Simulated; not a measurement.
# SiO2 with N on a O site: unfolded bands

Aim: the bands of SiO2 with N on a O site unfolded onto the small cell's zone, to see what the defect does to them.

Main program and level: unnamed code; DFT, r2SCAN, plane-wave PAW, default files, scalar-relativistic.

This is a report of a sequence of runs, with most program output left out.

## 1. The host crystal

Symmetry: I-42d, No. 122, tetragonal system. Conventional cell: a = 4.748 Å, b = 4.748 Å, c = 7.488 Å, α = 90.00°, β = 90.00°, γ = 90.00°. Nearest to Si lie 4 O at 1.62 Å. Nearest to O lie 2 Si at 1.62 Å. Farther neighbours and most contacts between anions are not listed.

As a file:

```cif
data_structure
_symmetry_space_group_name_H-M 'P 1'
_symmetry_Int_Tables_number 1
_cell_length_a 5.0289
_cell_length_b 5.0289
_cell_length_c 5.0289
_cell_angle_alpha 123.661
_cell_angle_beta 123.661
_cell_angle_gamma 83.768
_cell_volume 84.41
loop_
_atom_site_label
_atom_site_type_symbol
_atom_site_fract_x
_atom_site_fract_y
_atom_site_fract_z
_atom_site_occupancy
Si1 Si 0.75000 0.25000 0.50000 1
Si2 Si 0.00000 0.00000 0.00000 1
O3 O 0.87500 0.00162 0.62662 1
O4 O 0.75162 0.12500 0.12662 1
O5 O 0.37500 0.24838 0.37338 1
O6 O 0.99838 0.62500 0.87338 1
```

## 2. The host crystal

The perfect host is the reference for the supercell.

Input file input.yaml:

```yaml
crystal:
  lattice:
    - [-2.37405, 2.37405, 3.744]
    - [2.37405, -2.37405, 3.744]
    - [2.37405, 2.37405, -3.744]
  atoms:
    - { symbol: Si, position: [0.75, 0.25, 0.5] }
    - { symbol: Si, position: [0.0, 0.0, 0.0] }
    - { symbol: O, position: [0.875, 0.00162, 0.62662] }
    - { symbol: O, position: [0.75162, 0.125, 0.12662] }
    - { symbol: O, position: [0.375, 0.24838, 0.37338] }
    - { symbol: O, position: [0.99838, 0.625, 0.87338] }
kpoints:
  mp_grid: { grid: [8, 8, 8] }
scf:
  occupations: { method: fermi_dirac, width: 0.02 }
  n_extra_bands: 4
hamiltonian:
  xc: r2scan
  pseudopotentials: { kind: paw }
output:
  forces: true
  stress: true
```

The run is started by

```console
> dft run input.yaml --threads 4 --pin off --max-ram 10240MiB --backend cpu --events-out ev --progress --plain --runs-dir out
```

Run time: 4.5 s. Hardware: 4 threads of Arm Neoverse V2, shared host; peak memory 0.66 GiB; 17 s of CPU time.

This step gave:

- free energy: -3560.1117 eV
- Fermi energy: 4.080 eV
- gap by band count: 6.696 eV
- symmetry operations: 8
- pressure: -1.319 GPa

Forces of up to 0.19 eV/Å remain, so this geometry is not at rest at this level.

## 3. Relaxing the atoms

System of this step: Si8NO15. The cell holds 24 atoms: 8 Si, 15 O and 1 N. Cell: a = 5.029 Å, b = 8.389 Å, c = 8.389 Å, α = 106.3°, β = 86.3°, γ = 86.3°. It derives from SiO2. How the cell was made: dopant; site: O; dopant: N. Nearest the centre at fractional (0.312, 0.001, 0.938): N18 at 0.00 Å, Si2 at 1.62 Å, Si6 at 1.62 Å, O14 at 2.65 Å, O22 at 2.65 Å, O16 at 2.65 Å, O11 at 2.65 Å, O10 at 2.65 Å.

Atoms near a foreign or missing neighbour move off the ideal sites, so they are relaxed first.

Input file input.yaml:

```yaml
crystal:
  lattice:
    - [2.37405, 2.37405, 3.744]
    - [-7.12215, 2.37405, 3.744]
    - [2.37405, -7.12215, 3.744]
  atoms:
    - { symbol: Si, position: [0.5, 0.625, 0.375] }
    - { symbol: Si, position: [0.5, 0.125, 0.875], spin: 0.3 }
    - { symbol: Si, position: [0.0, 0.125, 0.375] }
    - { symbol: Si, position: [0.0, 0.625, 0.875] }
    - { symbol: Si, position: [0.0, 0.5, 0.5] }
    - { symbol: Si, position: [0.0, 0.0, 0.0], spin: 0.3 }
    - { symbol: Si, position: [0.5, 0.0, 0.5] }
    - { symbol: Si, position: [0.5, 0.5, 0.0] }
    - { symbol: O, position: [0.43831, 0.62419, 0.1875] }
    - { symbol: O, position: [0.43831, 0.12419, 0.6875], spin: 0.3 }
    - { symbol: O, position: [0.93831, 0.12419, 0.1875], spin: 0.3 }
    - { symbol: O, position: [0.93831, 0.62419, 0.6875] }
    - { symbol: O, position: [0.43831, 0.8125, 0.49919] }
    - { symbol: O, position: [0.43831, 0.3125, 0.99919], spin: 0.3 }
    - { symbol: O, position: [0.93831, 0.3125, 0.49919] }
    - { symbol: O, position: [0.93831, 0.8125, 0.99919], spin: 0.3 }
    - { symbol: O, position: [0.31169, 0.50081, 0.4375] }
    - { symbol: "N", position: [0.31169, 0.00081, 0.9375], spin: 0.3 }
    - { symbol: O, position: [0.81169, 0.00081, 0.4375] }
    - { symbol: O, position: [0.81169, 0.50081, 0.9375] }
    - { symbol: O, position: [0.81169, 0.5625, 0.37581] }
    - { symbol: O, position: [0.81169, 0.0625, 0.87581], spin: 0.3 }
    - { symbol: O, position: [0.31169, 0.0625, 0.37581] }
    - { symbol: O, position: [0.31169, 0.5625, 0.87581] }
magnetization:
  spin_polarized: true
kpoints:
  mp_grid: { grid: [4, 4, 4] }
scf:
  occupations: { method: fermi_dirac, width: 0.02 }
  n_extra_bands: 18
hamiltonian:
  xc: r2scan
  pseudopotentials: { kind: paw }
output:
  forces: true
relax:
  f_tol: 0.04
  max_steps: 40
```

The job ended after 8.5 min (4 threads; peak memory 2.8 GiB).

Step by step:

```csv
step,energy less that of the first step (eV),largest force component (eV/Å)
1,0.0000,1.8464
2,-0.1335,1.1116
3,-0.2274,0.3352
4,-0.2270,0.4268
5,-0.2578,0.0737
6,-0.2616,0.0219
```

Relaxation step 4 was tried and not accepted.

The atoms that moved most (Å):

```csv
atom,dx,dy,dz,length
O22,-0.095,0.038,0.161,0.191
O16,-0.124,0.009,-0.120,0.173
N18,0.131,0.005,0.045,0.139
O20,-0.099,0.003,-0.067,0.119
O24,-0.085,-0.074,-0.032,0.117
Si4,-0.083,-0.009,-0.058,0.102
O11,0.080,-0.001,0.045,0.092
Si8,-0.076,-0.021,-0.030,0.084
```

Numbers from this step:

```yaml
free_energy: -14053.9698 eV
fermi_energy: 2.757 eV
gap_by_band_count: 1.775 eV
magnetization: 1 μB
absolute_magnetization: 1.097 μB
symmetry_operations: 1
```

The relaxation ends 11 meV an atom lower, with a largest force component of 0.022 eV/Å.

## 4. Unfolding onto the small cell

The supercell folds the bands of 4 small cells together. Projecting each state on the small cell's wave vectors undoes that and gives the initial-state part of what angle-resolved photoemission maps, without matrix elements.

Input file input.yaml:

```yaml
crystal:
  lattice:
    - [2.37405, 2.37405, 3.744]
    - [-7.12215, 2.37405, 3.744]
    - [2.37405, -7.12215, 3.744]
  atoms:
    - { symbol: Si, position: [0.5003589771, 0.6216276391, 0.3733771451] }
    - { symbol: Si, position: [0.5110290569, 0.1307607145, 0.8775880393], spin: 0.3 }
    - { symbol: Si, position: [0.009591157, 0.1212406746, 0.3782774281] }
    - { symbol: Si, position: [-0.0174562016, 0.6297847489, 0.8720483265] }
    - { symbol: Si, position: [-0.0011833212, 0.4962487183, 0.4969968908] }
    - { symbol: Si, position: [-0.0003119431, 0.0016932215, 0.0003358233], spin: 0.3 }
    - { symbol: Si, position: [0.5096848277, -0.0047591769, 0.5015629884] }
    - { symbol: Si, position: [0.4857582457, 0.505981525, 0.0001834033] }
    - { symbol: O, position: [0.4337498802, 0.6259455698, 0.1890279403] }
    - { symbol: O, position: [0.4464027809, 0.1177720968, 0.6886150018], spin: 0.3 }
    - { symbol: O, position: [0.9526312955, 0.1187412163, 0.1906558682], spin: 0.3 }
    - { symbol: O, position: [0.9336877108, 0.6225884871, 0.681815322] }
    - { symbol: O, position: [0.4500386578, 0.8080942617, 0.4990513304] }
    - { symbol: O, position: [0.4313251373, 0.3175559625, 0.997302758], spin: 0.3 }
    - { symbol: O, position: [0.9460294604, 0.3089516462, 0.4991719219] }
    - { symbol: O, position: [0.9102135289, 0.8176001754, 0.9902650136], spin: 0.3 }
    - { symbol: O, position: [0.3082242054, 0.5002178066, 0.4352896638] }
    - { symbol: "N", position: [0.3320240477, -0.0099857168, 0.9399391031], spin: 0.3 }
    - { symbol: O, position: [0.8196846583, -0.0014628423, 0.4401977257] }
    - { symbol: O, position: [0.7927667302, 0.5067650293, 0.9326860754] }
    - { symbol: O, position: [0.8083988562, 0.5528059149, 0.371124151] }
    - { symbol: O, position: [0.8271699073, 0.0832806561, 0.8826290944], spin: 0.3 }
    - { symbol: O, position: [0.3194995671, 0.0592950376, 0.3804275586] }
    - { symbol: O, position: [0.2906827773, 0.5692566337, 0.8814314267] }
magnetization:
  spin_polarized: true
kpoints:
  mp_grid: { grid: [4, 4, 4] }
scf:
  occupations: { method: fermi_dirac, width: 0.02 }
  n_extra_bands: 18
hamiltonian:
  xc: r2scan
  pseudopotentials: { kind: paw }
output:
  forces: true
  stress: true
  dos:
    projected:
      site_lists:
        Si: [0, 1, 2, 3, 4, 5, 6, 7]
        O: [8, 9, 10, 11, 12, 13, 14, 15, 16, 18, 19, 20, 21, 22, 23]
        "N": [17]
    de: 0.05
    e_range: [-30, 12]
    method: { smearing: { sigma: 0.1, scheme: gaussian } }
  eigenstates:
    kpoints:
      - [0.0, 0.0, 0.0]
      - [0.05, -0.05, -0.05]
      - [0.1, -0.1, -0.1]
      - [0.15, -0.15, -0.15]
      - [0.2, -0.2, -0.2]
      - [0.25, -0.25, -0.25]
      # [... 34 more points ...]
      - [-0.38788925, 0.16366775, -0.38788925]
      - [-0.350519, 0.051557, -0.350519]
    e_range: [-7.0, 6.0]
    unfold: { supercell_matrix: [[1, 1, 1], [1, -1, -1], [-1, 1, -1]] }
```

Elapsed: 5.2 min, on 4 threads; peak memory 2.8 GiB.

A gap read on the k-mesh alone can miss the band edges.

Numbers from this step:

```yaml
pressure: 1.250 GPa
gap_on_the_k_mesh: 1.775 eV
zero_of_energy: valence-band maximum
share_of_occupied_states_in_no_projected_shell: 0.0121 of the occupied states in the window
```

A(k,E), total, spin up over k along the path and E. Zero: valence-band maximum.

Values in eV⁻¹, 12 rows by 16 columns, each cell a mean:
```
0.71 0.57 0.00 0.00 0.00 0.00 0.00 0.00 0.00 0.49 0.72 0.77 0.39 0.00 0.00 0.00
0.17 0.03 0.01 0.01 0.01 0.01 0.01 0.01 0.01 0.02 0.16 0.11 0.02 0.01 0.01 0.01
0.02 0.01 0.01 0.01 0.01 0.01 0.01 0.01 0.01 0.01 0.02 0.02 0.01 0.01 0.01 0.01
0.01 0.01 0.01 0.01 0.01 0.01 0.01 0.01 0.01 0.01 0.01 0.01 0.01 0.01 0.01 0.01
0.02 0.02 0.02 0.02 0.02 0.02 0.02 0.02 0.02 0.02 0.02 0.02 0.02 0.02 0.02 0.02
0.04 0.04 0.03 0.03 0.03 0.03 0.03 0.03 0.03 0.03 0.04 0.04 0.03 0.03 0.03 0.03
0.29 0.31 0.34 0.37 0.35 0.32 0.32 0.31 0.30 0.30 0.29 0.28 0.25 0.22 0.21 0.22
1.86 1.84 1.82 1.70 1.65 1.61 1.59 1.70 1.76 1.80 1.85 1.85 1.78 1.75 1.75 1.73
2.95 2.43 1.95 1.92 2.09 2.37 2.65 2.49 2.39 2.49 2.93 2.83 2.07 1.45 1.53 2.18
2.02 2.35 2.56 2.54 2.48 2.28 2.03 2.12 2.31 2.50 2.08 2.22 3.12 3.77 3.62 2.59
0.34 0.55 0.85 1.03 0.97 0.91 0.93 0.91 0.74 0.40 0.33 0.29 0.26 0.35 0.47 0.84
0.19 0.30 0.62 0.95 0.87 0.73 0.56 0.39 0.34 0.27 0.19 0.19 0.25 0.58 0.82 0.81
```
Columns: k along the path (Å⁻¹) from 0 to 4.04 (not evenly spaced); rows upwards: E (eV) from -5.82 to 6.58.

A(k,E), total, spin dn over k along the path and E. Zero: valence-band maximum.

Ten even steps from '_' (0.00 eV⁻¹) to '@' (4.23 eV⁻¹), each cell a mean:
```
____::______________________________::______::..____________
--::________________________________..------________________
____________________________________________________________
____________________________________________________________
____________________________________________________________
____________________________________________________________
____________________________________________________________
____________________________________________________________
____________________________________________________________
____________________________________________________________
____________________________________________________________
________..........__________________________________________
____________________________________________________________
++++====--::..............::::::::--==++++++======--------::
------==++**##########**********++==--------------------====
##**++============++++******++==++++**####**++==----::::--++
****####**++====++++++======++**++++********######%%%%%%%%++
========++++====------==++++++++++**++====++**##@@@@@@@@##**
::--------==++++++++++==========----::::::::......::::--====
__________......__________......____________________........
________________........____________________________________
________..::----::::::......____________________....::::::::
```
Columns: k along the path (Å⁻¹) from 0 to 4.04 (not evenly spaced); rows upwards: E (eV) from -5.82 to 6.58.

Peaks of A(k,E) at the labelled points: for each region the eleven nearest the zero at most, each over 6 % of that point's highest, less those above the energy where the solved bands run out; weight and spread sum the levels within three half widths or 0.3 eV, so near peaks share levels. Peaks of the spectral function, the first 40 of 62 rows:

```csv
point,weight on,E (eV),A (1/eV),weight near the peak,rms spread of levels (eV)
Γ,total,-5.08,0.726,0.326,0.091
Γ,total,-4.92,0.775,0.326,0.091
Γ,total,-3.66,5.532,1.938,0.095
Γ,total,-3.26,5.946,2.365,0.097
Γ,total,-2.52,10.19,4.362,0.094
Γ,total,-2.14,7.923,3.635,0.141
Γ,total,-1.14,9.226,3.648,0.094
Γ,total,-0.42,1.035,0.219,0
Γ,total,0,0.898,0.225,0
Γ,total,1.88,0.876,0.264,0
Γ,total,5.68,5.959,1.936,0.017
X,total,-4.9,1.521,0.67,0.108
X,total,-4.7,1.558,0.67,0.108
X,total,-3.78,9.893,3.621,0.072
X,total,-3.02,9.112,3.904,0.098
X,total,-1.92,8.175,3.857,0.141
X,total,-1.42,8.965,3.587,0.12
X,total,-0.46,1.462,0.373,0
X,total,-0.08,1.278,0.342,0
X,total,1.78,0.79,0.239,0
P,total,-5.04,1.418,0.609,0.095
P,total,-4.88,1.44,0.609,0.095
P,total,-3.76,10.15,3.652,0.079
P,total,-2.9,9.315,3.577,0.101
P,total,-1.98,8.466,3.669,0.104
P,total,-1.5,8.492,3.517,0.102
P,total,-0.5,1.298,0.323,0
P,total,-0.08,1.144,0.304,0
P,total,1.82,0.781,0.235,0
N,total,-4.7,1.167,0.484,0.108
N,total,-3.94,5.982,2.205,0.077
N,total,-3.26,7.577,3.435,0.116
N,total,-2.64,7.433,3.675,0.136
N,total,-2.46,6.713,3.72,0.144
N,total,-1.9,5.263,2.705,0.163
N,total,-1.48,6.622,3.761,0.15
N,total,-1.32,5.986,3.404,0.128
N,total,-0.46,1.159,0.28,0
N,total,-0.08,1.043,0.272,0
N,total,1.78,0.875,0.266,0
```

Edge weights, by row:

```csv
state (among the solved points),E (eV),k1,k2,k3,weight
valence top,0,0.5,0.5,0,0.284
valence top,0,0,0.5,0.5,0.257
valence top,0,0.5,0,0.5,0.234
valence top,0,0,0,0,0.225
conduction bottom,1.775,0.5,0.5,0.5,0.28
conduction bottom,1.775,0,0.5,0,0.266
conduction bottom,1.775,0,0,0.5,0.239
conduction bottom,1.775,0.5,0,0,0.215
```

The DOS has structure finer than the step of the table below, so its rows give means over 1 eV, whole bins alone (the curve runs from -22.9 to 10.4 eV). Peaks (eV: height): total -19.2: 56.0, -6.0: 31.1, -3.1: 25.6, -1.3: 32.9; O 2p -6.0: 24.4, -3.1: 22.8, -2.0: 20.1, -1.3: 31.5; Si 3p -19.2: 10.6, -6.0: 5.99, -3.8: 2.31, 10.0: 9.78; N 2p -1.1: 2.30, -0.4: 3.27, 0.0: 3.48, 1.9: 3.42; Si 3s -20.7: 3.02, -20.0: 1.26, -8.9: 1.84, 10.0: 1.17.

DOS against E, zero at the valence-band maximum; means over each step; values in states/eV/cell:

```csv
E (eV),total,O 2p,Si 3p,N 2p,Si 3s,O 2s,N 2s
-22,1.4e-4,0,0,0,4.2e-5,8.9e-5,0
-21,6.08,0.125,0.417,0.00416,1.43,4.04,0.00432
-20,8.66,0.163,1.18,0.00725,1.02,6.21,0.00882
-19,15.3,0.115,2.88,8.2e-4,0.0552,12.1,6.5e-4
-18,0,0,0,0,0,0,0
-17,0,0,0,0,0,0,0
-16,0,0,0,0,0,0,0
-15,1.00,0.0143,0.194,0.0166,0.0786,0.0304,0.658
-14,0.289,0.00960,0.0582,0.00583,0.0333,0.00687,0.172
-13,0.711,0.0191,0.144,0.0138,0.0749,0.0195,0.432
-12,0,0,0,0,0,0,0
-11,0,0,0,0,0,0,0
-10,1.03,0.683,0.0186,0.00718,0.288,0.0169,0.00267
-9,5.37,3.61,0.251,0.0610,1.19,0.180,0.0266
-8,3.66,2.53,0.310,0.0560,0.552,0.145,0.0240
-7,5.90,4.28,0.832,0.0761,0.448,0.163,0.0257
-6,14.0,11.0,2.73,0.0600,0.0375,0.0613,0.00931
-5,2.00,0.820,0.427,0.655,0.0378,0.0341,8.0e-4
-4,10.8,9.00,0.968,0.157,0.0182,0.404,0.0291
-3,20.5,18.2,0.878,0.450,0.0372,0.415,0.0375
-2,18.4,16.8,0.376,0.625,0.0358,0.238,0.0196
-1,11.7,10.5,0.117,0.830,0.0120,0.0690,0.0124
0,1.63,0.322,0.0448,1.16,0.00660,0.0177,0.0514
1,4.9e-4,5.1e-5,3.9e-5,3.8e-4,0,0,0
2,1.000,0.109,0.0754,0.773,4.7e-4,0.0128,7.5e-5
3,0,0,0,0,0,0,0
4,0,0,0,0,0,0,0
5,8.6e-4,0,0,0,4.6e-4,1.6e-4,7.6e-6
6,0.441,0.0179,0.0575,0.00137,0.187,0.0810,0.00350
7,1.62,0.0988,0.427,0.00731,0.498,0.288,0.0117
8,3.50,0.264,1.28,0.0159,0.771,0.579,0.0228
9,10.4,0.861,5.12,0.0572,0.713,1.18,0.0524
```

Simulated valence spectra by photon energy, shown to 13 eV, since a deeper line would dwarf them at some energies; the 100 % can be that line's tail at the edge; this run's widths, added to any smearing of the DOS itself: Gaussian 0.1 eV, Lorentzian 0.05 eV plus 0.08 an eV of depth. The intensity by binding energy, zero at the valence-band maximum; values in % of the maximum within 13 eV:

```csv
binding energy (eV),21.2 eV,40.8 eV,1486.7 eV,5950 eV
-1,1.00,1.01,2.52,2.49
0,14.9,11.7,16.3,13.9
1,30.6,29.6,28.0,14.0
2,73.0,73.2,82.6,49.1
3,71.6,72.2,93.7,61.3
4,37.5,38.2,68.6,54.0
5,14.0,13.2,23.5,19.5
6,44.9,45.6,61.6,35.5
7,19.3,19.9,53.6,61.1
8,11.5,12.0,48.6,66.2
9,12.5,13.2,66.2,98.7
10,4.18,4.48,26.3,38.9
11,1.22,1.43,12.9,17.0
12,-,0.939,14.1,17.8
```

(Part 1 of 2 ends here.)

[Logs are printed without paths, hosts, clocks, repeated set-up lines and the standing remarks that a program may print on its own settings, such as how far it seeks lower states.]

[Hosts, paths, dates, database ids (printed as entryN), source tags and the programs' standing remarks are cut or masked in the printed files.]

[Maps of the electrostatic potential energy from the program leave out the sawtooth potential of an applied field or a dipole correction, so their vacuum need not be flat; work functions include it.]
